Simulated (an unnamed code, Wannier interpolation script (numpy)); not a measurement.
## MnRh: Hall response at cheaper and tighter settings

Cheaper and tighter settings are run for MnRh. Which results move, and what do they cost?

Program: the unnamed code. Level of theory: PBEsol, plane waves, spinors with spin–orbit coupling; Wannier interpolation. Results are calculated unless marked as measured.

## Step 1: Set-up

The structure is tetragonal, space group P4/mmm (No. 123). The conventional cell has a = 2.779 Å, b = 2.779 Å, c = 3.560 Å, α = 90.00°, β = 90.00°, γ = 90.00°. Nearest to Mn lie 8 Rh at 2.65 Å and 4 Mn at 2.78 Å. Nearest to Rh lie 8 Mn at 2.65 Å and 4 Rh at 2.78 Å. Farther neighbours are not listed.

The cell is taken from the Crystallography Open Database. 

## Step 2: SCF on spinors, the unnamed code

Without spin–orbit coupling the anomalous Hall conductivity of a collinear magnet vanishes, so the run uses two-component states. It also sets the energy scale for the windows of the Wannier step. With the coupling on, the direction of the moments lowers the symmetry and decides which components may be finite. A path through the zone is solved too, as a test for the model.

Starting order: parallel moments, majority spin along (0.00, 0.00, 1.00).

Contents of input.yaml:

```yaml
crystal:
  lattice:
    - [2.7789296501, 0.0, 0.0]
    - [0.0, 2.7789296501, 0.0]
    - [0.0, 0.0, 3.56]
  atoms:
    - { symbol: Mn, position: [0.0, 0.0, 0.0], spin: 3.5, spin_axis: [0.0, 0.0, 1.0] }
    - { symbol: Rh, position: [0.5, 0.5, 0.5] }
kpoints:
  mp_grid: { grid: [6, 6, 5] }
  band_path:
    path:
      - [0.0, 0.0, 0.0]
      - [0.0, 0.5, 0.0]
      - [0.5, 0.5, 0.0]
      - [0.0, 0.0, 0.0]
      - [0.0, 0.0, 0.5]
      - [0.0, 0.5, 0.5]
    npoints: 15
scf:
  occupations: { method: fermi_dirac, width: 0.05 }
  n_extra_bands: 22
  max_iter: 120
hamiltonian:
  xc: pbesol
  pseudopotentials: { kind: nc_fr }
magnetization:
  noncollinear: true
  spin_orbit: true
basis:
  ecutwfc: 910.0
output:
  write_bands: true
  eigenvalues: true
checkpoint:
  write: ck
```

Started as:

```sh
$ dft run input.yaml --threads 2 --pin off --max-ram 5120MiB --backend cpu --events-out ev --progress --plain --runs-dir out
```

Numbers of over 12 decimals in the logs are rounded to 6 here.

The program printed:

```text
Warning: basis.ecutwfc = 910 eV is below the records' recommended 1306.14654 eV, and the density's cutoff is lower with it unless basis.ecutrho_ratio is high enough to keep the records' density cutoff: compare with a run at a higher cutoff
scf.n_extra_bands = 22 over 32 filled bands (N_el = 32.0): the run solves 54 bands
Engine: dft, aarch64-unknown-linux-gnu
Pseudopotentials: kind: nc_fr
[...]
k-point 0: bands = [... 28 lower, 18.1175, 18.4683, 19.2322, 19.3581, 19.4296, 19.5760, 20.6542, 21.3741, ... 18 higher]
  k-point 1: bands = [... 28 lower, 17.8966, 18.5376, 18.8935, 19.0525, 19.0575, 19.0896, 20.2526, 20.8745, ... 18 higher]
  k-point 2: bands = [... 28 lower, 17.7435, 17.8497, 18.0068, 18.3662, 18.5115, 18.5334, 18.7241, 18.8126, ... 18 higher]
  k-point 29: bands = [... 28 lower, 18.2936, 18.3845, 18.4150, 18.9613, 19.7679, 19.9291, 21.0446, 21.9428, ... 18 higher]
[key lines of the parts left out:]
SCF converged after 13 iterations
Magnetization: |M| = 3.3306 μB,  M = (+0.0000, -0.0000, +3.3306) μB
Free energy (F): -6148.557393 eV
Fermi energy:    18.932278 eV
```

Elapsed: 46 s, on 2 threads of Arm Neoverse V1, shared host; peak memory 0.54 GiB.

This step gave:

```
Fermi energy  : 18.93 eV
magnetization : 3.331 μB
```

The run ends ferromagnetic, in the typed pattern.

The cutoff lies under the one recommended for these potentials, to save time; total energies need not be converged at it.

## Step 3: Wannier functions

Hall sums need up to millions of k-points, far too many to solve directly. Wannier functions carry the Hamiltonian from a coarse mesh to any point. States in the frozen window are kept exactly on the mesh, and the wide outer window gives the s and p orbitals states to project on.

Trial orbitals: Mn 4s, Mn 4p, Mn 3d, Rh 5s, Rh 5p and Rh 4d (36 spinor functions). The windows are counted from the Fermi energy of the run before: outer to 43.4 eV above it, frozen to 2.0 eV.

input.yaml, the sections that differ from step 2:

```yaml
kpoints:
  mp_grid: { grid: [6, 6, 5] }
checkpoint:
  read: ck
  post_process_only: true
output:
  wannier:
    kmesh: [4, 4, 3]
    projections:
      - { species: Mn, l: s, shell: 4 }
      - { species: Mn, l: p, shell: 4 }
      - { species: Mn, l: d, shell: 3 }
      - { species: Rh, l: s, shell: 5 }
      - { species: Rh, l: p, shell: 5 }
      - { species: Rh, l: d, shell: 4 }
    seedname: w
    disentanglement:
      window: [10.75, 62.29]
      frozen_window: [10.75, 20.93]
      conv_tol: 1.0e-07
      mix: 1.0
    minimise: true
    conv_tol: 1.0e-05
    max_iter: 1500
    write_tb: true
    ahc: { kmesh: [16, 16, 12], sigma_tolerance_s_per_cm: 50.0 }
# crystal, scf, hamiltonian, magnetization, basis: as in step 2
```

The program printed:

```text
[...]
Mn: the file doesn't list 4p, so it is added from the neutral free atom
Rh: the file doesn't list 5p, so it is added from the neutral free atom
[...]
Crystal: 2 atoms, lattice volume = 27.492 Å³
Basis set: ecut = 910 eV, 1681 PW (Γ)
Bands: 54, of which v1, the nominal top of the filled ones, is band 32 counted from 1 (31 counted from 0)
Symmetry: 8 space group operations + 8 with time reversal
[...]
WARN: <dir> 964 periodic images of 870 elements of H(R) lie 4.88e-4 to 1.95e-3 Å beyond their element's nearest image, near the 9.77e-4 Å window within which an element is shared among its images; whether they share it moves the interpolated H(k) by 3.7e-2 eV (Frobenius norm, root mean square over the Brillouin zone); at the model's own mesh points H(k) does not change
[key lines of the parts left out:]
Magnetization: |M| = 3.3306 μB,  M = (-0.0000, -0.0000, +3.3306) μB
Free energy (F): -6148.557393 eV
Fermi energy:    18.932278 eV
```

Wall time 2.9 min (2 threads); peak memory 0.67 GiB; 5.7 min of CPU time.

This step gave:

```yaml
gauge_invariant_spread: 24.08 Å²
total_spread: 30.22 Å²
line_searches_of_the_spread: 37
subspace_iterations: 81
mean_miss_of_frozen_states_between_mesh_points: 0.006581 eV
```

The run warns that some states missed the solver's threshold; the test on the path below shows whether that reached the model.

## Step 4: Interpolation on dense meshes

The Berry curvature peaks sharply where spin–orbit coupling splits states near the Fermi energy, so the sum is repeated on finer meshes, and a temperature smooths the occupation step.

A script picks the subspace from the projections, lowers the spread by a short descent, and takes spin and orbital operators from the orthonormalised projections. Pairs of states closer than 0.02 eV are damped in the spin and orbital sums (the key broadening serves the optics alone). Meshes are rounded to multiples of the Wannier mesh, and the results are averaged over the point group, which imposes its zeros and equalities. The tops of the windows are set anew from the energies on the Wannier mesh. The key l_leaves_out drops the listed p shells from the orbital operator. Vectors are given as (σ_yz, σ_zx, σ_xy). The axis is that of the majority spin, which the programs print as a positive magnetization (up less down electrons); the magnetic moment of electrons points against their spin, so papers that count along it give the other sign.

Contents of berry.in:

```
seed = w
model = projections
fermi_energy = 18.93228
temperature = 300
threads = 2
electrons = 16
moments = 0.000 -0.000 3.007  0.000 0.000 0.094
meshes = 16 16 12  40 40 30  56 56 42
reduce_mesh = true
outer_window = 10.75 62.28
frozen_window = 10.75 20.93
subspace_iterations = 15
spread_steps = 150
start = atomic
l_leaves_out = 2 5  # p shells of the metals
broadening = 0.1
plane = -0.5 -0.0 -0.5  1 0 0  0 0 1
plane_points = 61
node_window = 0.2
node_mesh = 14
tight_binding_limit = true
bands_file = bands.tsv
path = 0 0 0  0 0.5 0  0.5 0.5 0  0 0 0  0 0 0.5  0 0.5 0.5
check_window = 1.5
```

Started as:

```sh
$ python berry.py berry.in
```

The program printed:

```text
Wannier interpolation of Berry-phase quantities

 bands 87, functions 36, k-points 48 (4 4 3), neighbours 6
 states in the outer window: 64 to 70; frozen: 18 to 23
 subspace: Omega_I = 24.0843 A^2 after 15 iterations; least singular value of the projections 5.52e-02; spread descent 150 steps; share on the trial orbitals 0.9866
 total spread 30.3660 A^2
   n      centre (A)                     spread (A^2)
   1    0.6192    0.0033    0.0001     0.8658
   2    0.6511   -0.0020    0.0000     0.9221
   3    0.0000    0.0001   -0.6202     0.8946
   4   -0.0003   -0.0001    0.6593     0.9547
   5   -0.6190   -0.0030   -0.0002     0.8657
   6   -0.6510    0.0022    0.0000     0.9218
[...]
sums are averaged over 16 operations of the point group (8 with time reversal)
 Fermi level of the model for 16 electrons at 300 K: 18.9803 eV (+48 meV from the typed one)

 bands on the path within 1.5 eV of the Fermi level: miss against the run's own, r.m.s. 31.7 meV, largest 252 meV (1200 levels)
 model ready after 16 s

 anomalous Hall conductivity at the Fermi level (S/cm)
   mesh            T = 0: yz          zx          xy    |  T: yz          zx          xy       seconds   points summed
   16   16   12          0.0         0.0     -1318.8  |         0.0         0.0     -1106.7       4.5      3072
   40   40   30          0.0         0.0     -1354.7  |         0.0         0.0      -863.0       8.7      6048
   56   56   42          0.0         0.0      -777.6  |         0.0         0.0      -989.8      19.7     13824
 mesh 16 16 12: spin Hall z:xy x:yz y:zx     345.6    2593.3     259.7; orbital    2251.6    2486.3    2574.3; Nernst   0.000   0.000  -5.813
 mesh 40 40 30: spin Hall z:xy x:yz y:zx     391.5    2229.0     195.2; orbital    2228.5    2254.2    2169.8; Nernst   0.000   0.000  -6.272
 mesh 56 56 42: spin Hall z:xy x:yz y:zx     315.3    2128.4     216.0; orbital    2180.9    2219.3    2456.4; Nernst   0.000   0.000  -2.494
 without the off-diagonal position elements, mesh 40 40 30, at T:         0.0         0.0      -838.3
 largest part removed by the averaging on the shifted mesh 16 16 12 (noise of model and mesh): ahc 92, shc 271, ohc 383

 at the Fermi level, T = 300 K: states below 15.999, density of states 2.439 /eV a cell
 anomalous Nernst conductivity yz zx xy (A/(m K)):     0.000     0.000    -2.494
 plasma energies xx yy zz (eV):    6.138    6.138    6.799
 spin moment of the model (muB):    0.000    0.000    3.375
 orbital moment about the atoms (muB):   0.0000   0.0000   0.0191
 spin Hall conductivity ((hbar/e) S/cm); rows current, columns field
   x         0.0        0.0        0.0
             0.0        0.0     2128.4
             0.0     -216.0        0.0
   y         0.0        0.0    -2128.4
             0.0        0.0        0.0
           216.0        0.0        0.0
   z         0.0      315.3        0.0
          -315.3        0.0        0.0
             0.0        0.0        0.0
 orbital (atom-centred) Hall conductivity ((hbar/e) S/cm); rows current, columns field
   x         0.0        0.0        0.0
             0.0        0.0     2219.3
             0.0    -2456.4        0.0
   y         0.0        0.0    -2219.3
             0.0        0.0        0.0
          2456.4        0.0        0.0
   z         0.0     2180.9        0.0
         -2180.9        0.0        0.0
             0.0        0.0        0.0
[...]
curvature map on 61 x 61 points: largest |Omega| x y z (A^2)    24802.8       19.1    11694.3

 touching points of neighbouring bands within 0.2 eV: 40 found (8 s; the search isn't exhaustive)
    k (fractional)              lower band  E-EF (eV)  Chern number
  -0.0006  -0.0013  -0.1784       16       0.138 line or unresolved
  -0.3588  -0.0011  -0.1365       17      -0.093       -1
  -0.0069   0.0023   0.1803       16       0.134 line or unresolved
  -0.0344   0.4425  -0.4998       15       0.018 line or unresolved
   0.4424  -0.0331   0.4999       15       0.022 line or unresolved
  -0.4294  -0.4086   0.0000       11      -0.049 line or unresolved
  -0.4265   0.4321   0.0000       12       0.134 line or unresolved
   0.4283  -0.4385   0.0000       12       0.187 line or unresolved
  -0.0025  -0.3896  -0.1827       17      -0.048 line or unresolved
   0.0069   0.0781   0.0000       15       0.112 line or unresolved
  -0.4263   0.4248  -0.1223       13      -0.019       -1
   0.0024   0.3605  -0.1376       17      -0.095       -1
  -0.4263   0.4248   0.1223       13      -0.019       +1
  -0.0919   0.3535   0.0000       16      -0.160 line or unresolved
   0.0747   0.0160   0.0000       15       0.122 line or unresolved
   0.3507  -0.0821   0.0000       16      -0.186 line or unresolved
   0.0013  -0.0001  -0.3468       18      -0.101 line or unresolved
   0.4277  -0.4985   0.0820       12       0.063       +1
   0.4264  -0.4239  -0.0804       13       0.037       -1
   0.0024   0.3605   0.1375       17      -0.095       +1
   0.1045   0.1053  -0.2445       16      -0.174       +1
   0.4264  -0.4239   0.0804       13       0.037       +1
   0.0002  -0.0391   0.3620       19      -0.087       +1
   0.0412  -0.0001   0.3633       19      -0.086       +1
  -0.0002   0.0374   0.3611       19      -0.089       +1
  -0.0746  -0.4750   0.0000       17       0.175 line or unresolved
  -0.4821  -0.0741   0.0000       17       0.170 line or unresolved
   0.0912  -0.3542   0.0000       16      -0.165 line or unresolved
  -0.3588  -0.0011   0.1365       17      -0.093       +1
  -0.0025  -0.3896   0.1826       17      -0.048 line or unresolved
  -0.1402  -0.0055   0.2957       17       0.140 line or unresolved
   0.0075  -0.1404   0.2956       17       0.142 line or unresolved
   0.4975  -0.4017   0.0954       12      -0.055       -1
   0.1045   0.1053   0.2444       16      -0.174       -1
   0.3751   0.1198   0.2657       16       0.099       -1
  -0.4999   0.5000  -0.0672       11       0.158       -1
   0.3465   0.3510   0.3947       16      -0.166 line or unresolved
   0.1013   0.2248   0.3486       17      -0.103 line or unresolved
  -0.4357  -0.4186   0.0000       12       0.092 line or unresolved
  -0.2289   0.1018   0.3475       17      -0.097 line or unresolved

 done after 67 s
```

Run time: 67 s. Hardware: 2 threads; peak memory 0.29 GiB; 1.8 min of CPU time.

Counting electrons on the dense mesh moves the Fermi energy by +48 meV from the typed one; the mesh and smearing of the self-consistent run and the miss of the model all enter. All sums of the script use the moved value.

The model follows the run's bands within 1.5 eV of the Fermi energy to 32 meV r.m.s. and 252 meV at worst, inside the 50 and 400 meV that were set as limits.

On the meshes from coarse to fine the Hall conductivity along the spin axis at 300 K reads -1107, -863 and -990 S/cm. The last step changes it by about 13 %, so the sum is not converged.

On the meshes from coarse to fine the spin Hall component z:xy at 300 K reads 346, 392 and 315 (hbar/e) S/cm. The last step changes it by about 24 %, so the sum is not converged.

T = 300 K, mesh [56, 56, 42]. Table of anomalous Hall conductivity, xy by shift of the Fermi energy, zero at the neutral filling:

shift of the Fermi energy (eV), anomalous Hall conductivity, xy (S/cm) and a bar from the least value:
```
    -1.50       1001 ##############################
    -1.40        661 #########################
    -1.35        689 ##########################
    -1.25        362 #####################
    -1.20        222 ####################
    -1.10         65 #################
    -1.00       -158 ##############
    -0.95       -272 #############
    -0.85       -107 ###############
    -0.75       -217 ##############
    -0.70       -368 ############
    -0.60       -908 ####
    -0.55      -1207 
    -0.45      -1227 
    -0.35      -1164 #
    -0.30      -1100 ##
    -0.20      -1062 ##
    -0.10      -1079 ##
    -0.05      -1153 #
     0.00       -990 ###
     0.05       -865 #####
     0.10      -1068 ##
     0.20      -1178 #
     0.30      -1056 ##
     0.35      -1008 ###
     0.45       -876 #####
     0.55       -688 #######
     0.60       -783 ######
     0.70       -745 ######
     0.75       -544 #########
     0.85       -486 ##########
     0.95       -361 ############
     1.00       -266 #############
     1.10       -229 #############
     1.20       -188 ##############
     1.25       -101 ###############
     1.35        -92 ###############
     1.40       -126 ###############
     1.50       -371 ############
```

T = 300 K, mesh [56, 56, 42]. Spin Hall conductivity, z:xy against shift of the Fermi energy, zero at the neutral filling:

| shift of the Fermi energy (eV) | spin Hall conductivity, z:xy ((hbar/e) S/cm) |
| --- | --- |
| -1.50 | 172 |
| -1.40 | 75.9 |
| -1.35 | 20.7 |
| -1.25 | 62 |
| -1.20 | 64.8 |
| -1.10 | 66.9 |
| -1.00 | -27.1 |
| -0.95 | -140 |
| -0.85 | -297 |
| -0.75 | -176 |
| -0.70 | -21.1 |
| -0.60 | 249 |
| -0.55 | 443 |
| -0.45 | 606 |
| -0.35 | 584 |
| -0.30 | 537 |
| -0.20 | 458 |
| -0.10 | 305 |
| -0.05 | 301 |
| 0.00 | 315 |
| 0.05 | 351 |
| 0.10 | 439 |
| 0.20 | 506 |
| 0.30 | 433 |
| 0.35 | 406 |
| 0.45 | 388 |
| 0.55 | 316 |
| 0.60 | 279 |
| 0.70 | 280 |
| 0.75 | 264 |
| 0.85 | 192 |
| 0.95 | 189 |
| 1.00 | 168 |
| 1.10 | 112 |
| 1.20 | 127 |
| 1.25 | 159 |
| 1.35 | 230 |
| 1.40 | 245 |
| 1.50 | 76 |

## Step 5: The state with spin–orbit coupling, the unnamed code

The chain is run anew with the cutoff, the self-consistent mesh, the Wannier mesh and the top of the frozen window raised together, so their effects aren't told apart.

Starting order: parallel moments, majority spin along (0.00, 0.00, 1.00).

input.yaml, the sections that differ from step 3:

```yaml
kpoints:
  mp_grid: { grid: [8, 8, 6] }
  band_path:
    path:
      - [0.0, 0.0, 0.0]
      - [0.0, 0.5, 0.0]
      - [0.5, 0.5, 0.0]
      - [0.0, 0.0, 0.0]
      - [0.0, 0.0, 0.5]
      - [0.0, 0.5, 0.5]
    npoints: 15
basis:
  ecutwfc: 1040.0
output:
  write_bands: true
  eigenvalues: true
checkpoint:
  write: ck
# crystal, scf, hamiltonian, magnetization: as in step 3
```

Started as:

```sh
$ dft run input.yaml --threads 2 --pin off --max-ram 5120MiB --backend cpu --events-out ev --progress --plain --runs-dir out
```

The program printed:

```text
[...]
Crystal: 2 atoms, lattice volume = 27.492 Å³
Basis set: ecut = 1040 eV, 2091 PW (Γ)
Bands: 54, of which v1, the nominal top of the filled ones, is band 32 counted from 1 (31 counted from 0)
Symmetry: 8 space group operations + 8 with time reversal
[...]
k-points: 60 of 384 (time reversal used)
[...]
k-point 0: bands = [... 28 lower, 18.0738, 18.5381, 19.2020, 19.3623, 19.3699, 19.5119, 20.6892, 21.4609, ... 18 higher]
  k-point 1: bands = [... 28 lower, 17.9254, 18.5852, 19.0010, 19.1076, 19.1543, 19.1629, 20.4356, 21.1087, ... 18 higher]
  k-point 2: bands = [... 28 lower, 17.6284, 18.1796, 18.3115, 18.6733, 18.7752, 18.8875, 19.0433, 19.1595, ... 18 higher]
  k-point 59: bands = [... 28 lower, 18.1953, 18.2582, 18.2752, 18.4548, 19.7830, 19.9688, 21.0067, 21.9764, ... 18 higher]
[key lines of the parts left out:]
SCF converged after 15 iterations
Magnetization: |M| = 3.5129 μB,  M = (-0.0000, +0.0000, +3.5129) μB
Free energy (F): -6149.169587 eV
Fermi energy:    18.973362 eV
```

Run time: 75 s. Hardware: 2 threads; peak memory 0.68 GiB.

Read from the output:

| Quantity | Value |
| --- | --- |
| Fermi energy | 18.97 eV |
| magnetization | 3.513 μB |

The run ends ferromagnetic, in the typed pattern.

Against the run before, the free energy moves by -306 meV an atom.

[end of part 1 of 3]

[Logs and program files are shortened in this print: banners, set-up blocks, solver, clock and traceback lines can be left out without a mark of their own.]

[Logs are printed without paths, hosts, clocks, repeated set-up lines and the standing remarks that a program may print on its own settings, such as how far it seeks lower states.]

[Hosts, paths, dates, database ids (printed as entryN), source tags and the programs' standing remarks are cut or masked in the printed files.]

[Where a cell is said to come from a database of computed structures, the database is the Materials Project.]

[Lattice constants of own cells that a recipe calls measured were typed without a cited source.]
